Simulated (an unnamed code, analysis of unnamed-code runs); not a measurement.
## MgH2 (P4_2/mnm):V_H, energy along the line between two charge states (+1/0)

How strongly does a change of charge at V_H couple to the lattice of MgH2 (P4_2/mnm)? We take a cell of 72 host atoms with 1 H taken out, with the states relaxed beforehand.

Main program and level: unnamed code; plane-wave PAW DFT, LDA; two charge states of a defect supercell on the line between their minima, with what follows for optical transitions and capture.

Report form: the programs' logs are mostly left out.

## 1. Starting point

The cell holds 71 atoms: 24 Mg and 47 H. Cell: a = 8.858 Å, b = 8.858 Å, c = 8.919 Å, α = 90.0°, β = 90.0°, γ = 90.0°. It derives from MgH2 (space group P4_2/mnm). Nearest the centre at fractional (0.402, 0.598, 0.500): Mg25 at 1.90 Å, Mg67 at 1.93 Å, Mg61 at 1.94 Å, H47 at 2.42 Å, H32 at 2.70 Å, H70 at 2.70 Å, H34 at 2.70 Å, H27 at 2.70 Å.

Screening for the image-charge correction: ε∞ = (4.16, 4.16, 4.21), ε0 = (11.89, 11.89, 8.50), from a response run on this crystal (DFPT, PBEsol) at that run's own cell.

The cell's shortest repeat is 8.9 Å.

Found beforehand by place-levels on the two relaxed states: the level (+1/0) lies 2.53 eV above the valence top of a gap of 3.39 eV (LDA).

## 2. Charge 0 at its own minimum

This point is the zero of the line: the relaxed structure of the state that holds the electron.

The input, cc1.q0_M1.l0/input.yaml:

```yaml
crystal:
  lattice:
    - [8.85824902, 0.0, 0.0]
    - [0.0, 8.85824902, 0.0]
    - [0.0, 0.0, 8.91947761]
  atoms:
    - { symbol: Mg, position: [0.24880644237, 0.2497467925, 0.16624421217] }
    - { symbol: Mg, position: [-0.00024710427, -0.00015699512, -0.00028693691] }
[... 3 atom lines left out ...]
    - { symbol: H, position: [0.09706589507, 0.4026812633, 0.16629604913] }
    - { symbol: Mg, position: [0.24900630696, 0.25145000229, 0.49972088142] }
[... 1 atom line left out ...]
    - { symbol: H, position: [0.3460354845, 0.34891615592, 0.33268663358] }
    - { symbol: H, position: [0.40110816266, 0.09840888283, 0.49970159142] }
[... 1 atom line left out ...]
    - { symbol: H, position: [0.09484944951, 0.4013292509, 0.49970332407] }
[... 2 atom lines left out ...]
    - { symbol: H, position: [0.34607035079, 0.34890445692, 0.66675262828] }
[... 2 atom lines left out ...]
    - { symbol: H, position: [0.09705597338, 0.4026690233, 0.83309272804] }
    - { symbol: Mg, position: [0.24986036173, 0.74973935058, 0.16638215906] }
[... 2 atom lines left out ...]
    - { symbol: H, position: [0.40178576498, 0.59777420523, 0.16540631455] }
[... 2 atom lines left out ...]
    - { symbol: Mg, position: [0.25035121249, 0.74928709449, 0.49970500673] }
    - { symbol: Mg, position: [-0.0010902597, 0.50017154983, 0.33294467142] }
    - { symbol: H, position: [0.34826149039, 0.84705142863, 0.33344725085] }
    - { symbol: H, position: [0.15252617856, 0.65139751823, 0.33344136181] }
    - { symbol: H, position: [0.09792209848, 0.90167809797, 0.49970424153] }
    - { symbol: Mg, position: [0.2498502087, 0.74970734305, 0.83303549358] }
    - { symbol: Mg, position: [-0.00110215365, 0.50017658658, 0.66644727255] }
    - { symbol: H, position: [0.34820489755, 0.84708954249, 0.66597841507] }
    - { symbol: H, position: [0.40181528233, 0.59777018087, 0.8339988166] }
    - { symbol: H, position: [0.15256714365, 0.65135969802, 0.66594777994] }
[... 6 atom lines left out ...]
    - { symbol: H, position: [0.59747464019, 0.40211716763, 0.16638311224] }
    - { symbol: Mg, position: [0.74977472716, 0.24989080522, 0.49969947946] }
    - { symbol: Mg, position: [0.4994615677, 0.00072498438, 0.33295981648] }
[... 3 atom lines left out ...]
    - { symbol: H, position: [0.59552249362, 0.40411371446, 0.49969701614] }
[... 1 atom line left out ...]
    - { symbol: Mg, position: [0.49944195492, 0.00071798819, 0.66645114102] }
[... 3 atom lines left out ...]
    - { symbol: H, position: [0.59748303424, 0.4020946864, 0.83304849083] }
[... 5 atom lines left out ...]
    - { symbol: H, position: [0.59696629107, 0.90257697499, 0.16631952799] }
    - { symbol: Mg, position: [0.74815768584, 0.75060072861, 0.49972149898] }
    - { symbol: Mg, position: [0.49950902986, 0.50009287521, 0.33145168259] }
[... 1 atom line left out ...]
    - { symbol: H, position: [0.9012431416, 0.59853783362, 0.49970075717] }
    - { symbol: H, position: [0.65071176518, 0.65352944396, 0.33269058553] }
    - { symbol: H, position: [0.598266818, 0.90474440423, 0.49970999799] }
    - { symbol: Mg, position: [0.74985341846, 0.75081126291, 0.83318827896] }
    - { symbol: Mg, position: [0.49955487625, 0.50005492704, 0.66797382704] }
[... 2 atom lines left out ...]
    - { symbol: H, position: [0.65069017965, 0.65354756881, 0.66675889758] }
    - { symbol: H, position: [0.5969538271, 0.90257113893, 0.83309568858] }
  host:
    repeats: [2, 2, 3]
    atoms:
      - { symbol: Mg, position: [0.5, 0.5, 0.5] }
      - { symbol: Mg, position: [0.0, 0.0, 0.0] }
      - { symbol: H, position: [0.69561272, 0.69561272, 0.0] }
      - { symbol: H, position: [0.80438728, 0.19561272, 0.5] }
      - { symbol: H, position: [0.30438728, 0.30438728, 0.0] }
      - { symbol: H, position: [0.19561272, 0.80438728, 0.5] }
basis:
  ecutwfc: 420
  xc_grid: 2
hamiltonian:
  xc: lda
kpoints:
  mp_grid: { grid: [1, 1, 1] }
magnetization:
  spin_polarized: true
  initial_magnetization: 1
  spin_locking: { lock_magnetization: hard }
scf:
  occupations: { method: fermi_dirac, width: 0.01 }
  max_iter: 80
output:
  forces: true
  charged_corrections:
    epsilon: [4.16, 4.16, 4.21]
    static_epsilon: [11.89, 11.89, 8.5]
    defect_position: [0.402194, 0.597806, 0.5]
  eigenvalues: true
checkpoint:
  read: "../q0_M1.relax_smeared.run"
  write: "../cc1.q0_M1.l0.run"
  compress: false
  write_wavefunctions: false
  write_every: 100000
```

On the command line:

```sh
$ dft run input.yaml --threads 4 --pin off --max-ram 7536MiB --backend cpu --events-out ev --progress --plain --runs-dir out
```

Elapsed: 2 s, on 4 threads of Intel Xeon Platinum 8488C (Sapphire Rapids), shared host; peak memory 1.1 GiB; 6.8 s of CPU time.

## 3. Single points along the line

The two minima differ in many coordinates; the straight line between them reduces these to one, along which both energy curves can be drawn. Points beyond both ends test how harmonic the wells are.

Structures on the straight line R(λ) = R₀ + λ (R₁ − R₀), with the centre of mass held: λ = 0 is the minimum of charge 0, λ = 1 that of charge +1. Each run starts from a saved state.

One of them, charge +1, at λ = -0.5:

The input cc1.qp1.lm0.5/input.yaml repeats cc1.q0_M1.l0/input.yaml but for the atoms, which stand at λ = -0.5, and these sections:

```yaml
total_charge: 1
output:
  forces: true
  charged_corrections:
    epsilon: [4.16, 4.16, 4.21]
    static_epsilon: [11.89, 11.89, 8.5]
    defect_position: [0.402194, 0.597806, 0.5]
checkpoint:
  read: "../qp1.relax_smeared.run"
  write: "../cc1.qp1.lm0.5.run"
  compress: false
  write_wavefunctions: false
  write_every: 100000
```

Left out against it: magnetization.

Run time: 2.3 s. Hardware: 4 threads; peak memory 0.82 GiB.

One of them, charge 0, moment 1, at λ = -0.5:

The input cc1.q0_M1.lm0.5/input.yaml has the atoms of cc1.qp1.lm0.5/input.yaml; these sections differ:

```yaml
magnetization:
  spin_polarized: true
  initial_magnetization: 1
  spin_locking: { lock_magnetization: hard }
checkpoint:
  read: "../q0_M1.relax_smeared.run"
  write: "../cc1.q0_M1.lm0.5.run"
  compress: false
  write_wavefunctions: false
  write_every: 100000
```

Left out against it: total_charge.

Run time: 5 s. Hardware: 4 threads; peak memory 1.1 GiB; 18 s of CPU time.

All points, each state counted from its own lowest energy (eV):

```csv
λ,Q (amu½ Å),charge +1,"charge 0, moment 1"
-0.5,-1.259,1.5787,0.1945
-0.25,-0.629,1.0868,0.0463
0,0.000,0.6893,0.0000
0.25,0.629,0.3843,0.0421
0.5,1.259,0.1694,0.1600
0.75,1.888,0.0421,0.3428
1,2.517,0.0000,0.5814
1.25,3.146,0.0412,0.8691 *
1.5,3.776,0.1647,1.2021 *
```

A star marks a point that may lie on another electronic state: levels at the Fermi energy are partly filled, the spin density has changed much against the state's minimum, or the energy drops under the curve of the other points.

The 18 points took 62 s together, 2.4 s each at the median.

On a common scale the upper curve is charge +1 with an electron at the conduction bottom, so its minimum is set 0.85 eV (gap less level) over that of charge 0.

## 4. Analysis of the line

Each curve is fitted by a parabola E = ½ Ω² Q² through its own minimum; ħΩ is the phonon energy of the one effective mode and S = relaxation energy / ħΩ its Huang–Rhys factor.

Starred points are left out of the fits.

ΔQ = 2.517 amu½ Å, ΔR = 0.660 Å, so the mode's mass is 14.5 amu. Point groups read at 0.1 Å tolerance: mm2 (lower state), mm2 (upper state).

```csv
state,ħΩ (meV),relaxation energy (eV),S,largest miss of the parabola (meV)
charge +1,30.3,0.689,22.72,9.7
"charge 0, moment 1",28.1,0.581,20.68,44.7
```

The fit is rough: for the lower state it misses by up to 45 meV, the two points next to the minimum give ħΩ = 31 meV, and relaxation energy and ΔQ alone give 28 meV.

Move from the lower to the upper state's minimum by atom:

```csv
atom,x (Å),y (Å),z (Å),size
Mg25,-0.209,0.209,0.000,0.296
Mg61,0.160,-0.161,-0.130,0.262
Mg67,0.159,-0.159,0.130,0.260
H29,-0.121,0.118,0.000,0.169
H41,0.046,-0.048,-0.124,0.141
H53,0.046,-0.047,0.123,0.139
H34,0.051,-0.033,-0.064,0.088
H27,0.032,-0.049,0.064,0.087
H28,0.049,-0.032,0.064,0.087
H32,0.031,-0.047,-0.063,0.084
H44,-0.068,0.049,0.001,0.084
Mg14,-0.055,0.054,0.025,0.081
```

## 5. Vertical changes of charge, corrected

In an optical transition the ions can't follow, so only the electrons screen the change of charge; place-levels corrects the end points with that in mind.

The input, cc1.vertical.yaml:

```yaml
host:
  run: host.point.run
states: [qp1.point.run, q0_M1.point.run]
geometry_from:
  qp1.point.run: qp1.relax_smeared.run
  q0_M1.point.run: q0_M1.relax_smeared.run
  host.point.run: host.relax.run
  cc1.qp1.l1.run: qp1.relax_smeared.run
  cc1.q0_M1.l0.run: q0_M1.relax_smeared.run
chemical_potentials:
  H:
    energy: -15.478237
    dataset: "<sha256 of the dataset>"
epsilon: [4.16, 4.16, 4.21]
static_epsilon: [11.89, 11.89, 8.5]
vertical:
  - { from: cc1.qp1.l1.run, to: cc1.q0_M1.l1.run, alignment: { sites: { defect_position: [0.402194, 0.597806, 0.5] } } }
  - { from: cc1.q0_M1.l0.run, to: cc1.qp1.l0.run, alignment: { sites: { defect_position: [0.402194, 0.597806, 0.5] } } }
```

On the command line:

```sh
$ dft place-levels cc1.vertical.yaml -- --threads 4 --pin off --max-ram 7536MiB
```

It took 0.24 s on 4 threads.

Vertical changes of charge, corrected (eV). The first two columns give the cost with the electron taken from or given to that edge; the vertical level is the first column, with its sign turned where an electron leaves. One-particle levels count from the valence top, with their correction in brackets; a star marks one that the program finds not clear of the host's bands.

```csv
charges,"cost, electron at the valence top","cost, electron at the conduction bottom",correction,"one-particle level, first charge",second charge
+1 to 0,3.41,0.02,0.11,2.87 (-0.37),4.01 (+0.59) *
0 to +1,-1.54,1.85,0.49,2.30 (+0.01),0.88 (-0.98)
```

## 6. Orbitals for the electron–phonon coupling

The coupling needs overlaps of orbitals at neighbouring structures, which the program takes from norm-conserving runs with a tight threshold. They are made at the minimum of charge 0, the less charged state, and at four steps along the line, two short and two twice as long. The cutoff is set under the files' recommended 1143 eV to save time; its effect on the coupling is not tested here.

The input cc1.nc0/input.yaml has the atoms of cc1.q0_M1.l0/input.yaml; these sections differ:

```yaml
crystal:
  symmetry: { detect: false }
basis:
  xc_grid: 2
  ecutwfc: 820
hamiltonian:
  xc: lda
  pseudopotentials: { kind: nc }
scf:
  occupations: { method: fermi_dirac, width: 0.01 }
  max_iter: 120
  lower_state_search: "off"
  n_extra_bands: 63
  convergence: { dr2_threshold: "1.0e-12 eV" }
output:
  orbitals: { bands: [v30, c30], seedname: "../cc1.nc0" }
  eigenstates: { localisation: true }
checkpoint:
  write: "../cc1.nc0.run"
  compress: false
  write_wavefunctions: true
  write_every: 100000
```

Left out against it: crystal.host.

On the command line:

```sh
$ dft run input.yaml --threads 4 --pin off --max-ram 7536MiB --backend cpu --events-out ev --progress --plain --runs-dir out
```

Wall time 12 s (4 threads); peak memory 2.2 GiB.

Levels next to the filling edge (bands from 0):

```csv
spin,band,energy (eV),occupation,spread over (atoms)
down,137,1.644,1.00,17.7
down,138,1.647,1.00,18.0
down,139,1.650,1.00,19.3
down,140,1.650,1.00,19.6
down,141,1.650,1.00,18.5
down,142,1.652,1.00,17.7
down,143,5.153,0.00,14.9
down,144,6.443,0.00,58.7
down,145,7.052,0.00,42.6
down,146,7.059,0.00,43.2
down,147,7.060,0.00,53.0
up,138,1.627,1.00,17.5
up,139,1.630,1.00,18.4
up,140,1.634,1.00,17.2
up,141,1.635,1.00,19.9
up,142,1.641,1.00,17.7
up,143,4.419,1.00,12.4
up,144,6.411,0.00,59.0
up,145,7.038,0.00,49.9
up,146,7.039,0.00,47.8
up,147,7.046,0.00,50.5
up,148,7.059,0.00,52.1
```

The displaced runs:

```csv
Q (amu½ Å),outcome,energy less the first (meV),time
-0.1706,converged,3.11,12 s
-0.0853,converged,0.70,12 s
0.0853,converged,0.98,12 s
0.1706,converged,3.59,12 s
```

## 7. The coupling

The slope of the matrix element between the defect level and the band-edge states, along the line, is the coupling that drives capture.

The input, cc1.yaml:

```yaml
reference: cc1.nc0.orbitals
displaced: [cc1.nc1.orbitals, cc1.nc2.orbitals, cc1.nc3.orbitals, cc1.nc4.orbitals]
states: [v8, c8]
```

On the command line:

```sh
$ dft overlap-orbitals cc1.yaml
```

Elapsed: 0.32 s, on 4 threads.

W = d⟨defect|H|band⟩/dQ in eV amu⁻½ Å⁻¹, root mean square over the states named: the first spread-out states under and over the defect level, with partners within 0.06 eV, five at most; they need not be the host's band edges:

```csv
carrier,spin,defect level,edge states,|W|,|W| with the projectors' correction,fit error,slope of the defect level (same unit)
hole,up,v1,v2 v3 v4 v5 v6,0.00424,0.00278,3.9e-6,0.529
electron,up,v1,c1,7.7e-5,7.7e-5,7.4e-8,0.529
```

The largest couplings of the defect level to single states of the window: c8 (+2.72 eV) 0.062, c4 (+2.63 eV) 0.0094, c7 (+2.65 eV) 0.0066, v5 (-2.79 eV) 0.0062, c3 (+2.62 eV) 0.0010.

(Continued in part 2 of 2.)

[Logs are printed without paths, hosts, clocks, repeated set-up lines and the standing remarks that a program may print on its own settings, such as how far it seeks lower states.]

[Hosts, paths, dates, database ids (printed as entryN), source tags and the programs' standing remarks are cut or masked in the printed files.]

[For some hosts the program warned that the k-mesh of the response run may be too coarse for force constants and the static dielectric constant; such warnings are not shown here.]
